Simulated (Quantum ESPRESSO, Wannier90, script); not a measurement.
# NaFeO2: a test of exchange couplings that could not be completed, part 2 of 2

Aim: exchange couplings of NaFeO2 from a Wannier model, and a test of them on the energies of other orders.

Quantum ESPRESSO, Wannier90 and TB2J; PBE, plane waves, collinear spins.

So far. Step 2 (The magnetic state): The run ends ferromagnetic, in the typed pattern.

The database entry behind the starting cell differs from later determinations by our own check (an axis about 1.0 % short against later determinations), so it need not match the best structure at ambient conditions.

## Step 8: Order ferro +

Level of this step: PBE plane-wave DFT, collinear spins, PseudoDojo norm-conserving scalar-relativistic potentials (Quantum ESPRESSO).

Contents of order.in:

```
&control
  calculation = 'scf', prefix = 'w', outdir = './tmp', pseudo_dir = './pseudo'
/
&system
  ibrav = 0, nat = 4, ntyp = 3
  ecutwfc = 68
  occupations = 'smearing', smearing = 'fd', degauss = 0.003675
  nspin = 2
  starting_magnetization(2) = 0.375
/
&electrons
  conv_thr = 1e-07, mixing_beta = 0.25, mixing_mode = 'local-TF', electron_maxstep = 100
/
CELL_PARAMETERS angstrom
 1.50936887 0.87143452 5.31135646
 -1.50936887 0.87143452 5.31135646
 0.00000000 -1.74286905 5.31135646
ATOMIC_SPECIES
 Na 1.0 Na.upf
 Fe 1.0 Fe.upf
 O 1.0 O.upf
ATOMIC_POSITIONS crystal
 Na 0.00000000 0.00000000 0.00000000
 Fe 0.50000000 0.50000000 0.50000000
 O 0.77800000 0.77800000 0.77800000
 O 0.22200000 0.22200000 0.22200000
K_POINTS automatic
 12 12 12 0 0 0
```

Run with:

```
$ OMP_NUM_THREADS=1 mpirun -n 4 pw.x -nk 4 -in order.in > order.out
```

Log:

```text
[excerpt: banner, timings and solver notes left out]
[banner, memory and clock lines left out]
     bravais-lattice index     =            0
     lattice parameter (alat)  =      10.5636  a.u.
     unit-cell volume          =     282.8678 (a.u.)^3
     number of atoms/cell      =            4
     number of atomic types    =            3
     number of electrons       =        37.00
[...]
xc contribution           =     -66.23967246 Ry
     ewald contribution        =    -237.45212083 Ry
     total magnetization       =     3.69 Bohr mag/cell
     absolute magnetization    =     3.69 Bohr mag/cell
     convergence has been achieved in  14 iterations
     XML data file, charge density, pseudopotentials, collected wavefunctions
                                        0.00s GPU  (    4109 calls)
                                        0.00s GPU  (    4109 calls)
[key lines of the parts left out:]
!    total energy              =    -408.25831369 Ry
the Fermi energy is    10.6949 ev
```

The job ended after 5.5 min (4 MPI ranks of Arm Neoverse V1, shared host).

The run ends ferromagnetic, with a largest moment of 3.00 μB and -0.002 eV an atom from the first run.

## Step 9: Order antiferro q=(0,1/2,1/2) +−

Contents of order.in:

```
&control
  calculation = 'scf', prefix = 'w', outdir = './tmp', pseudo_dir = './pseudo'
/
&system
  ibrav = 0, nat = 8, ntyp = 4
  ecutwfc = 68
  occupations = 'smearing', smearing = 'fd', degauss = 0.003675
  nspin = 2
  starting_magnetization(2) = 0.375
  starting_magnetization(3) = -0.375
/
&electrons
  conv_thr = 1e-07, mixing_beta = 0.25, mixing_mode = 'local-TF', electron_maxstep = 100
/
CELL_PARAMETERS angstrom
 1.50936887 0.87143452 5.31135646
 -3.01873774 1.74286905 10.62271293
 -1.50936887 -0.87143452 10.62271293
ATOMIC_SPECIES
 Na 1.0 Na.upf
 Fe1 1.0 Fe.upf
 Fe2 1.0 Fe.upf
 O 1.0 O.upf
ATOMIC_POSITIONS crystal
 Na 0.00000000 0.00000000 0.00000000
 Na 0.00000000 0.50000000 0.00000000
 Fe1 0.50000000 0.00000000 0.50000000
 Fe2 0.50000000 0.50000000 0.50000000
 O 0.77800000 0.00000000 0.77800000
 O 0.77800000 0.50000000 0.77800000
 O 0.22200000 0.00000000 0.22200000
 O 0.22200000 0.50000000 0.22200000
K_POINTS automatic
 12 12 12 0 0 0
```

Log:

```text
[excerpt: banner, timings and solver notes left out]
[banner, memory and clock lines left out]
     bravais-lattice index     =            0
     lattice parameter (alat)  =      10.5636  a.u.
     unit-cell volume          =     565.7355 (a.u.)^3
     number of atoms/cell      =            8
     number of atomic types    =            4
     number of electrons       =        74.00
     number of Kohn-Sham states=           44
     kinetic-energy cutoff     =      68.0000  Ry
[...]
total energy              =    -816.54262312 Ry
     estimated scf accuracy    <       0.18883809 Ry
     total magnetization       =     0.00 Bohr mag/cell
     absolute magnetization    =     7.90 Bohr mag/cell
     iteration #  4     ecut=    68.00 Ry     beta= 0.25
     total energy              =    -816.52893289 Ry
     estimated scf accuracy    <       0.13877409 Ry
     total magnetization       =     0.00 Bohr mag/cell
     absolute magnetization    =     8.02 Bohr mag/cell
     iteration #  5     ecut=    68.00 Ry     beta= 0.25
     iteration #  5     ecut=    68.00 Ry     beta= 0.25
```

Elapsed: 48 min, on 4 MPI ranks.

The run was cut off at its time limit.

## Step 10: Order antiferro q=(1/2,1/2,1/2) +−

Contents of order.in:

```
&control
  calculation = 'scf', prefix = 'w', outdir = './tmp', pseudo_dir = './pseudo'
/
&system
  ibrav = 0, nat = 8, ntyp = 4
  ecutwfc = 68
  occupations = 'smearing', smearing = 'fd', degauss = 0.003675
  nspin = 2
  starting_magnetization(2) = 0.375
  starting_magnetization(3) = -0.375
/
&electrons
  conv_thr = 1e-07, mixing_beta = 0.25, mixing_mode = 'local-TF', electron_maxstep = 100
/
CELL_PARAMETERS angstrom
 3.01873774 1.74286905 10.62271293
 0.00000000 1.74286905 10.62271293
 1.50936887 -0.87143452 10.62271293
ATOMIC_SPECIES
 Na 1.0 Na.upf
 Fe1 1.0 Fe.upf
 Fe2 1.0 Fe.upf
 O 1.0 O.upf
ATOMIC_POSITIONS crystal
 Na 0.00000000 0.00000000 0.00000000
 Na 0.50000000 0.00000000 0.00000000
 Fe1 0.75000000 0.50000000 0.50000000
 Fe2 0.25000000 0.50000000 0.50000000
 O 0.61100000 0.77800000 0.77800000
 O 0.11100000 0.77800000 0.77800000
 O 0.88900000 0.22200000 0.22200000
 O 0.38900000 0.22200000 0.22200000
K_POINTS automatic
 12 12 12 0 0 0
```

Log:

```text
[excerpt: banner, timings and solver notes left out]
[banner, memory and clock lines left out]
     bravais-lattice index     =            0
     lattice parameter (alat)  =      21.1271  a.u.
     unit-cell volume          =     565.7355 (a.u.)^3
     number of atoms/cell      =            8
     number of atomic types    =            4
     number of electrons       =        74.00
     number of Kohn-Sham states=           44
     kinetic-energy cutoff     =      68.0000  Ry
[...]
total energy              =    -816.28801829 Ry
     estimated scf accuracy    <       1.16529158 Ry
     total magnetization       =    -0.00 Bohr mag/cell
     absolute magnetization    =     9.98 Bohr mag/cell
     iteration #  3     ecut=    68.00 Ry     beta= 0.25
     total energy              =    -816.50390494 Ry
     estimated scf accuracy    <       0.26141466 Ry
     total magnetization       =    -0.00 Bohr mag/cell
     absolute magnetization    =     8.37 Bohr mag/cell
     iteration #  4     ecut=    68.00 Ry     beta= 0.25
     iteration #  4     ecut=    68.00 Ry     beta= 0.25
```

It took 29 min on 4 MPI ranks.

The run was cut off at its time limit.

## Step 11: Results

| Quantity | Value |
| --- | --- |
| test of the couplings | not completed |

Fewer than two orders converged with their typed signs and full moments, so there is no difference of energies to predict.

[Logs and program files are shortened in this print: banners, set-up blocks, solver, clock and traceback lines can be left out without a mark of their own.]

[Logs are printed without paths, hosts, clocks, repeated set-up lines and the standing remarks that a program may print on its own settings, such as how far it seeks lower states.]

[Hosts, paths, dates, database ids (printed as entryN), source tags and the programs' standing remarks are cut or masked in the printed files.]

[Where a cell is said to come from a database of computed structures, the database is the Materials Project.]

[Lattice constants of own cells that a recipe calls measured were typed without a cited source.]

[This study's Quantum ESPRESSO runs used version 7.5.]
